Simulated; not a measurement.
# Angle-resolved view of the (100) face of wurtzite AlN (16-atom slab), part 2 of 4

How far below the vacuum do the levels of the (100) face of wurtzite AlN (16-atom slab) lie, and where along the normal do they sit?

DFT, PBE, plane-wave PAW, default files, scalar-relativistic.

So far, work function, upper face (eV): step 3 (relaxing the atoms) 5.15.

**4. Layer-resolved bands, DOS and potential**

The main run: bands along the zone's path, each state's share in the top and middle regions, the DOS and the planar potential.

input.yaml

```yaml
crystal:
  lattice:
    - [3.113, 0.0, 0.0]
    - [0.0, 4.981, 0.0]
    - [0.0, 0.0, 25.885102634]
  atoms:
    - { symbol: "N", position: [0.25, 0.6165648006, 0.6945672577] }
    - { symbol: Al, position: [0.25, -0.0272819337, 0.688085798] }
    - { symbol: Al, position: [0.25, 0.5075716564, 0.6247802492] }
    - { symbol: "N", position: [0.25, 0.1239379556, 0.6223857047] }
    - { symbol: Al, position: [0.75, -0.0006812043, 0.5867216588] }
    - { symbol: "N", position: [0.75, 0.6187134597, 0.5869506702] }
    - { symbol: Al, position: [0.75, 0.5, 0.517358357] }
    - { symbol: "N", position: [0.75, 0.12, 0.517358357] }
    - { symbol: Al, position: [0.25, 0.0, 0.482641643] }
    - { symbol: "N", position: [0.25, 0.62, 0.482641643] }
    - { symbol: Al, position: [0.25, 0.4993187957, 0.4132783412] }
    - { symbol: "N", position: [0.25, 0.1187134597, 0.4130493298] }
    - { symbol: Al, position: [0.75, 0.0075716564, 0.3752197508] }
    - { symbol: "N", position: [0.75, 0.6239379556, 0.3776142953] }
    - { symbol: Al, position: [0.75, 0.4727180663, 0.311914202] }
    - { symbol: "N", position: [0.75, 0.1165648006, 0.3054327423] }
kpoints:
  mp_grid: { grid: [8, 6, 1] }
scf:
  occupations: { method: fermi_dirac, width: 0.02 }
  n_extra_bands: 13
hamiltonian:
  xc: pbe
  pseudopotentials: { kind: paw }
output:
  forces: true
  write_potential: true
  volumetric_format: []
  dos:
    projected: true
    de: 0.05
    e_range: [-30, 12]
    method: { smearing: { sigma: 0.12, scheme: gaussian } }
  eigenstates:
    kpoints:
      - [0.5, 0.0, 0.0]
      - [0.45833333, 0.0, 0.0]
      - [0.41666667, 0.0, 0.0]
      - [0.375, 0.0, 0.0]
      - [0.33333333, 0.0, 0.0]
      - [0.29166667, 0.0, 0.0]
      # [... 28 more points ...]
      - [0.5, 0.16666667, 0.0]
      - [0.5, 0.08333333, 0.0]
    e_range: [-8.0, 6.0]
    unfold:
      supercell_matrix: [[1, 0, 0], [0, 1, 0], [0, 0, 1]]
      layers:
        axis: 3
        edges: [0.150904, 0.395332, 0.4101, 0.5899, 0.604667, 0.849095]
```

The run is started by

```sh
> dft run input.yaml --threads 4 --pin off --max-ram 14336MiB --backend cpu --events-out ev --progress --plain --runs-dir out
```

Numbers of over 12 decimals in the logs are rounded to 6 here.

Output:

```text
[...]
Crystal: 16 atoms, lattice volume = 401.371 Å³
Basis set: ecut = 420 eV, 7845 PW (Γ), exchange–correlation on 48×72×360 points (8 copies of the dense FFT grid, shifted against one another)
Bands: 45, of which v1, the nominal top of the filled ones, is band 32 counted from 1 (31 counted from 0)
Symmetry: 4 space group operations
[...]
k-points: 20 of 48 (time reversal used)
[...]
SCF iter   1: F=—  HF=-7383.691275 eV  |F-HF|=—  |Δ(HF+E_count)|=         —  Δρ=4.41e-3  dr2=1.10e-1  ethr=1.77e-3  ⟨swp⟩=11.6  Hψ=5684  notcnv=0  defer=38
[...]
SCF iter   9: F=-7383.680050 eV  HF=-7383.680049 eV  |F-HF|=1.93e-7  |Δ(HF+E_count)|=   3.05e-7  Δρ=1.34e-6  dr2=6.76e-9  ethr=1.56e-10  ⟨swp⟩=13.3  Hψ=6706  notcnv=0
SCF 1 converged in 9 iterations: F = -7383.680050 eV  dr2 = 6.76e-9
[...]
SCF converged after 9 iterations
Free energy (F): -7383.680050 eV
[...]
Internal energy: -7383.676423 eV  (E = F + TS)
E sigma→0 (E₀):  -7383.678236 eV
Entropy (-TS):   -0.003626 eV (-0.227 meV/atom)
Fermi energy:    0.676643 eV
[...]
--- Forces (eV/Å), atoms counted from 1 ---
  atom   1  N      0.00000000     0.00237098    -0.04135129
  atom   2  Al     0.00000000    -0.00722432     0.02467185
  atom   3  Al     0.00000000    -0.00483841     0.00776741
  atom   4  N      0.00000000    -0.00127911    -0.00120250
  atom   5  Al     0.00000000     0.00381201     0.01118984
  atom   6  N      0.00000000     0.01128007     0.00169655
  atom   7  Al     0.00000000     0.13889803     0.27580346
  atom   8  N      0.00000000    -0.14302733     0.18585217
  atom   9  Al     0.00000000     0.13889803    -0.27580346
  atom  10  N      0.00000000    -0.14302733    -0.18585217
  atom  11  Al     0.00000000     0.00381201    -0.01118984
  atom  12  N      0.00000000     0.01128007    -0.00169655
  atom  13  Al     0.00000000    -0.00483841    -0.00776741
  atom  14  N      0.00000000    -0.00127911     0.00120250
  atom  15  Al     0.00000000    -0.00722432    -0.02467185
  atom  16  N      0.00000000     0.00237098     0.04135129
  max |Σ_I F_I| component: 1.62e-5 eV/Å
--- Band table (eV; the first three rows and the last of 20) ---
  k-point 0: bands = [... 28 lower, -0.9156, -0.8468, -0.1010, 0.1762, 0.8339, 0.8368, 3.9596, 4.5728, ... 9 higher]
  k-point 1: bands = [... 28 lower, -0.9698, -0.9260, 0.2210, 0.3288, 0.8331, 0.8359, 4.1507, 4.5094, ... 9 higher]
  k-point 2: bands = [... 28 lower, -0.8864, -0.8658, 0.5766, 0.6071, 0.8328, 0.8347, 4.1471, 4.4453, ... 9 higher]
  k-point 19: bands = [... 28 lower, -1.4322, -1.4322, -0.6445, -0.6445, 1.4979, 1.4979, 3.2744, 3.2744, ... 9 higher]
```

The job ended after 61 s (4 threads of Intel Xeon at 2.50GHz (Skylake/Cascade Lake), shared host; peak memory 1.1 GiB).

This step gave:

| Item | Value |
| --- | --- |
| free energy | -7383.6800 eV |
| energy at zero smearing | -7383.6782 eV |
| smearing term TS | 0.003626 eV |
| Fermi energy | 0.6766 eV |
| zero of energy | Fermi level |
| share of occupied states in no projected shell | 0.0084 of the occupied states in the window |
| DOS at the Fermi level | 3.166 states/eV/cell |
| work function, upper face | 5.170 eV |
| work function, lower face | 5.170 eV |

A(k,E), total over k along the path and E. Zero: Fermi level.

Ten even steps from '_' (0.1 eV⁻¹) to '@' (9.8 eV⁻¹), each cell a mean:
```
====--::::::::::::--------------==============----====--::::::--==========
::::........::----------------::----------::::..____..--======--..::::::::
________..::..____........::----::::::::::::..::::..__________......______
______::::______________....______________________..::::..________________
__..::__________________________________________________..::::::::..______
--::______________________________________________________________..::----
::::..__________________________________________________________..::::::::
____..::::..________________________________....::::::::::::::::..________
__________..::::::::::::::::::--========--::::..__________________________
________________..::::::::::::::....__....::::____________________________
............::--::..........______________....--::........................
::::::::--==--------====++++==----------::::::::--====--::::::::::::::::::
------------------==**++++++****++++======--::::::----==++++++++**++====--
++****++++======++++==--======**##%%@@@@@@@@%%%%##************++--==++**++
--::----------======++++++++++======--==========++++++++==----==++==::::--
------------====--==--::::::::----..______::--::......::--======--====----
****++==--==----::................::::::........::::::::::::::--==++####**
========++====----::::::::::....__..----======--::....::::::::::......::==
::--========------::::::::::..::----..::::::::--==++==..____________::--::
--::::--==----::::::::::::::::----........::::--==++++==--::::::--==------
::::::..____..........::::::--::::::::::::::....__..::==++++++++==--::::::
____________________........________________________________......________
```
Columns: k along the path (Å⁻¹) from 0 to 3.28 (not evenly spaced); rows upwards: E (eV) from -7.7 to 5.08.

A(k,E), top over k along the path and E. Zero: Fermi level.

Ten even steps from '_' (0.04 eV⁻¹) to '@' (2.36 eV⁻¹), each cell a mean:
```
++++--::::::::::--------------==++============::::::::::::------======++++
....______..--========------::::--------------::____....::::::............
________..==::......::::::::--------======------==--______________________
______----______________....______________________::====::....____________
__::==..______________________________________________..--========--..____
**==____________________________________________________________..--==****
==++--______________________________________________________....::==++====
____::====::______________________..........::--================--..______
________..--========++++++++++**%%@@@@@@##++==::....______________________
______________..::======--==++==--......--++--..__________________________
::::::::::::==++==--::::::::................--++==::::::::::--::::::::::::
--======**##**++++++++++++++++++==============++**%%##**==========--------
****++++==--------==============------------::::::----++**########%%##****
********++==========--======++**##%%%%%%####****************++++----==****
..::::::--------====++******++==--------================----::--==--::....
------------==----==----::::::--::..______..::........::--====----====----
****++==------==--................::............::::::::::::::--==++******
::::----======--::::::::::::....__..============::....::------::::......::
....::--====----::::::::::::::::----::::::::--==++**==::____________......
----::::::::::::::::........::--::::::::::::::::--------::::..::----------
......__________............::................______..::--====----::::....
__________________________________________________________________________
```
Columns: k along the path (Å⁻¹) from 0 to 3.28 (not evenly spaced); rows upwards: E (eV) from -7.7 to 5.08.

A(k,E), middle over k along the path and E. Zero: Fermi level.

Values in eV⁻¹, 12 rows by 16 columns, each cell a mean:
```
1.96 1.34 1.15 1.03 1.16 1.20 1.18 1.67 1.78 1.56 1.53 2.01 2.10 1.84 1.60 2.02
0.39 0.49 0.38 0.34 0.56 0.66 0.87 0.63 0.52 0.25 0.17 0.21 0.39 0.69 0.76 0.38
0.11 0.12 0.05 0.04 0.07 0.09 0.08 0.07 0.06 0.04 0.04 0.07 0.11 0.12 0.14 0.11
0.11 0.06 0.04 0.04 0.04 0.05 0.04 0.04 0.04 0.04 0.04 0.04 0.06 0.07 0.10 0.12
0.04 0.07 0.10 0.11 0.10 0.09 0.10 0.10 0.10 0.08 0.07 0.07 0.07 0.07 0.05 0.04
0.09 0.11 0.17 0.26 0.33 0.36 0.24 0.15 0.14 0.16 0.18 0.12 0.11 0.11 0.10 0.09
0.43 0.60 0.93 1.22 2.01 2.45 2.25 1.61 1.30 0.75 0.63 0.76 0.81 0.86 0.67 0.42
2.18 2.00 1.85 2.24 2.02 1.91 2.36 3.25 3.72 3.57 3.39 3.06 2.78 2.57 2.12 2.22
1.53 1.52 1.80 1.75 1.53 1.25 1.26 1.05 0.56 1.21 1.29 1.38 1.74 1.93 2.15 1.58
2.52 2.46 2.04 1.49 0.90 0.80 0.70 0.86 1.39 1.32 1.02 0.69 0.63 0.62 1.06 2.20
1.24 1.70 1.69 1.18 1.23 1.17 1.12 1.03 0.81 1.17 1.99 2.16 1.08 0.95 1.54 1.36
0.74 0.36 0.26 0.60 0.75 0.83 0.83 0.76 0.79 0.57 0.28 0.61 1.61 1.72 1.10 0.85
```
Columns: k along the path (Å⁻¹) from 0 to 3.28 (not evenly spaced); rows upwards: E (eV) from -7.7 to 5.08.

Peaks of A(k,E) at the labelled points: for each region the eleven nearest the zero at most, each over 6 % of that point's highest, and the highest may be left out; weight and spread sum the levels within three half widths or 0.3 eV, so near peaks share levels. Peaks of the spectral function, the first 40 of 131 rows:

```tsv
point	weight on	E (eV)	A (1/eV)	weight near the peak	rms spread of levels (eV)
X	total	-5.48	5.144	2	0
X	total	-4.92	6.486	4	0.117
X	total	-4.74	6.764	6	0.245
X	total	-4.32	7.244	6	0.227
X	total	-3	7.368	4	0.081
X	total	-2.44	8.006	4	0.062
X	total	-1.36	4.552	2	0
X	total	1.56	4.891	4	0.192
X	total	1.94	4.877	4	0.192
X	total	4.26	4.668	2	0
X	total	4.94	8.075	4	0.043
X	top	-6.2	1.369	0.598	0
X	top	-5.48	0.548	0.169	0
X	top	-4.72	2.032	1.218	0.181
X	top	-4.2	1.798	0.92	0.085
X	top	-2.94	1.391	1.461	0.243
X	top	-2.46	3.102	1.617	0.061
X	top	-1.36	2.09	0.94	0
X	top	1.56	2.29	1.88	0.192
X	top	1.94	2.269	1.88	0.192
X	top	4.26	0.436	0.141	0
X	top	4.94	2.389	1.204	0.043
X	middle	-6.78	2.764	1.226	0
X	middle	-6.2	1.602	0.579	0
X	middle	-5.48	3.326	1.365	0
X	middle	-4.94	3.901	1.768	0.075
X	middle	-4.34	3.329	1.839	0.15
X	middle	-3.08	4.26	2.454	0.081
X	middle	-2.4	1.431	0.571	0.054
X	middle	-1.36	0.276	0.086	0
X	middle	1.94	0.258	0.165	0.19
X	middle	4.26	3.551	1.609	0
X	middle	4.94	2.999	1.445	0.042
Γ	total	-4.02	3.072	2	0.226
Γ	total	-3.5	7.169	5	0.166
Γ	total	-3.2	6.038	6	0.272
Γ	total	-2.72	4.763	3	0.222
Γ	total	-1.86	8.389	7	0.238
Γ	total	-1.6	6.005	5	0.15
Γ	total	-0.76	3.137	2	0.139
```

The DOS has structure finer than the step of the table below, so its rows give means over 1 eV, whole bins alone (the curve runs from -18.3 to 5.88 eV). Peaks (eV: height): total -14.3: 9.86, -2.5: 15.8, -1.5: 10.8, 5.0: 9.89; N 2p -5.9: 5.79, -3.9: 6.98, -2.5: 13.3, -1.5: 9.29; Al 3p -14.3: 2.52, 0.8: 2.41, 3.9: 3.96, 5.0: 4.72; Al 3s -6.5: 1.26, -5.9: 1.53, -4.6: 0.817, 2.9: 0.829; N 2s -14.7: 5.11, -14.3: 6.82, -13.0: 5.15, 4.9: 1.40.

DOS against E, zero at the Fermi level; means over each step; values in states/eV/cell:

```tsv
E (eV)	total	N 2p	Al 3p	Al 3s	N 2s
-17	0.0811	3.5e-4	0.0106	0.0303	0.0397
-16	2.05	0.0192	0.533	0.437	1.05
-15	5.60	0.0458	1.52	0.544	3.47
-14	4.39	0.0200	1.10	0.172	3.08
-13	3.88	0.0982	0.750	0.267	2.75
-12	0	0	0	0	0
-11	0	0	0	0	0
-10	0	0	0	0	0
-9	0	0	0	0	0
-8	0.00204	0.00120	5.1e-4	3.1e-4	0
-7	3.69	2.30	0.686	0.599	0.0920
-6	7.27	4.61	1.17	1.10	0.350
-5	5.50	3.69	0.878	0.624	0.268
-4	7.19	5.28	1.15	0.510	0.194
-3	11.3	9.19	1.45	0.376	0.137
-2	8.29	7.07	0.903	0.120	0.0669
-1	3.90	3.16	0.409	0.105	0.154
0	3.07	1.84	0.687	0.417	0.0551
1	1.72	0.521	0.947	0.170	0.0248
2	0.468	0.0642	0.227	0.152	0.0177
3	1.27	0.139	0.740	0.272	0.0679
4	4.79	0.633	2.67	0.286	0.607
5	7.32	0.840	3.49	0.415	1.01
```

Simulated valence spectra by photon energy, shown to 13 eV, since a deeper line would dwarf them at some energies; the 100 % can be that line's tail at the edge; this run's widths, added to any smearing of the DOS itself: Gaussian 0.15 eV, Lorentzian 0.05 eV plus 0.03 an eV of depth. The intensity by binding energy, zero at the Fermi level; values in % of the maximum within 13 eV:

```tsv
binding energy (eV)	21.2 eV	100 eV	1486.7 eV	2150 eV	9251.7 eV
-1.0	0.473	0.573	0.400	0.385	0.390
-0.5	0.723	0.880	0.562	0.539	0.553
0.0	6.93	9.52	6.56	6.66	8.20
0.5	18.6	24.9	13.6	13.2	14.3
1.0	11.5	14.5	5.61	5.04	4.32
1.5	72.0	88.7	25.8	21.8	15.6
2.0	51.8	53.9	14.9	11.9	7.27
2.5	98.6	98.5	33.3	28.0	20.8
3.0	73.4	72.6	30.7	27.1	23.3
3.5	50.8	51.1	25.9	23.8	23.0
4.0	48.9	50.0	32.6	31.1	32.6
4.5	37.2	39.8	31.1	30.7	34.6
5.0	28.3	31.7	28.8	28.7	32.6
5.5	30.4	34.7	35.1	35.4	41.7
6.0	39.6	44.6	48.2	49.3	59.9
6.5	36.9	39.4	41.7	42.6	52.4
7.0	17.3	18.2	19.8	20.4	25.5
7.5	3.18	3.57	4.09	4.17	5.02
8.0	1.26	1.62	2.12	2.15	2.45
8.5	0.752	1.14	1.74	1.75	1.93
9.0	0.519	0.969	1.70	1.71	1.83
9.5	0.386	0.931	1.84	1.86	1.95
10.0	0.301	0.989	2.16	2.18	2.26
10.5	0.243	1.16	2.71	2.73	2.80
11.0	0.201	1.49	3.67	3.69	3.76
11.5	-	2.19	5.49	5.51	5.59
12.0	-	3.91	9.73	9.76	9.85
12.5	-	10.9	26.0	26.0	26.1
```

Maxima picked by a test of local sharpness, so broad peaks and shoulders can be missing; peaks within 0.45 eV of a curve's cut are left out. Valence peaks, by row, the first 40 of 46 rows:

```tsv
photon energy (eV)	binding energy (eV)	height (% of the maximum within 13 eV)	main shell	its share (%)
21.2	5.95	39.99	N 2p	98.21
21.2	4.6	37.8	N 2p	98.7
21.2	3.95	50.43	N 2p	99.03
21.2	2.55	100	N 2p	99.53
21.2	1.45	75.12	N 2p	99.72
21.2	0.5	19.26	N 2p	98.85
21.2	0.05	8.134	N 2p	98.01
100	14.4	45.39	N 2s	91.24
100	13.15	54.2	N 2s	92.13
100	5.95	45.29	N 2p	78.67
100	4.6	40.42	N 2p	83.72
100	3.95	51.49	N 2p	86.94
100	2.55	100	N 2p	93.7
100	1.45	93.5	N 2p	92.58
100	0.5	25.85	N 2p	85.43
100	0.05	11.28	N 2p	82.77
1487	14.4	158.6	N 2s	92.73
1487	13.2	125.1	N 2s	92.75
1487	5.95	48.87	Al 3s	51.48
1487	4.65	32.44	Al 3s	46.04
1487	3.95	33.3	Al 3s	37.8
1487	3.15	31.6	N 2p	42.64
1487	2.6	34.67	N 2p	52.45
1487	1.4	28.85	N 2p	43.74
1487	0.5	14.07	Al 3s	40.9
1487	0.1	8.192	Al 3s	61.38
2150	14.4	160.2	N 2s	92.48
2150	13.2	125.1	N 2s	92.34
2150	5.95	50.01	Al 3s	58
2150	4.65	32.13	Al 3s	53.49
2150	3.95	31.77	Al 3s	45.62
2150	3.15	28.15	Al 3s	36.11
2150	2.6	29.45	N 2p	42.65
2150	1.4	24.83	N 2s	47.18
2150	0.5	13.64	Al 3s	48.29
2150	0.1	8.38	Al 3s	68.64
9252	14.4	162.5	N 2s	90.57
9252	13.2	125.1	N 2s	89.9
9252	5.95	60.86	Al 3s	74.32
9252	4.65	36.67	Al 3s	72.85
```

(Part 2 of 4 ends here.)

[Logs are printed without paths, hosts, clocks, repeated set-up lines and the standing remarks that a program may print on its own settings, such as how far it seeks lower states.]

[Hosts, paths, dates, database ids (printed as entryN), source tags and the programs' standing remarks are cut or masked in the printed files.]

[Maps of the electrostatic potential energy from the program leave out the sawtooth potential of an applied field or a dipole correction, so their vacuum need not be flat; work functions include it.]
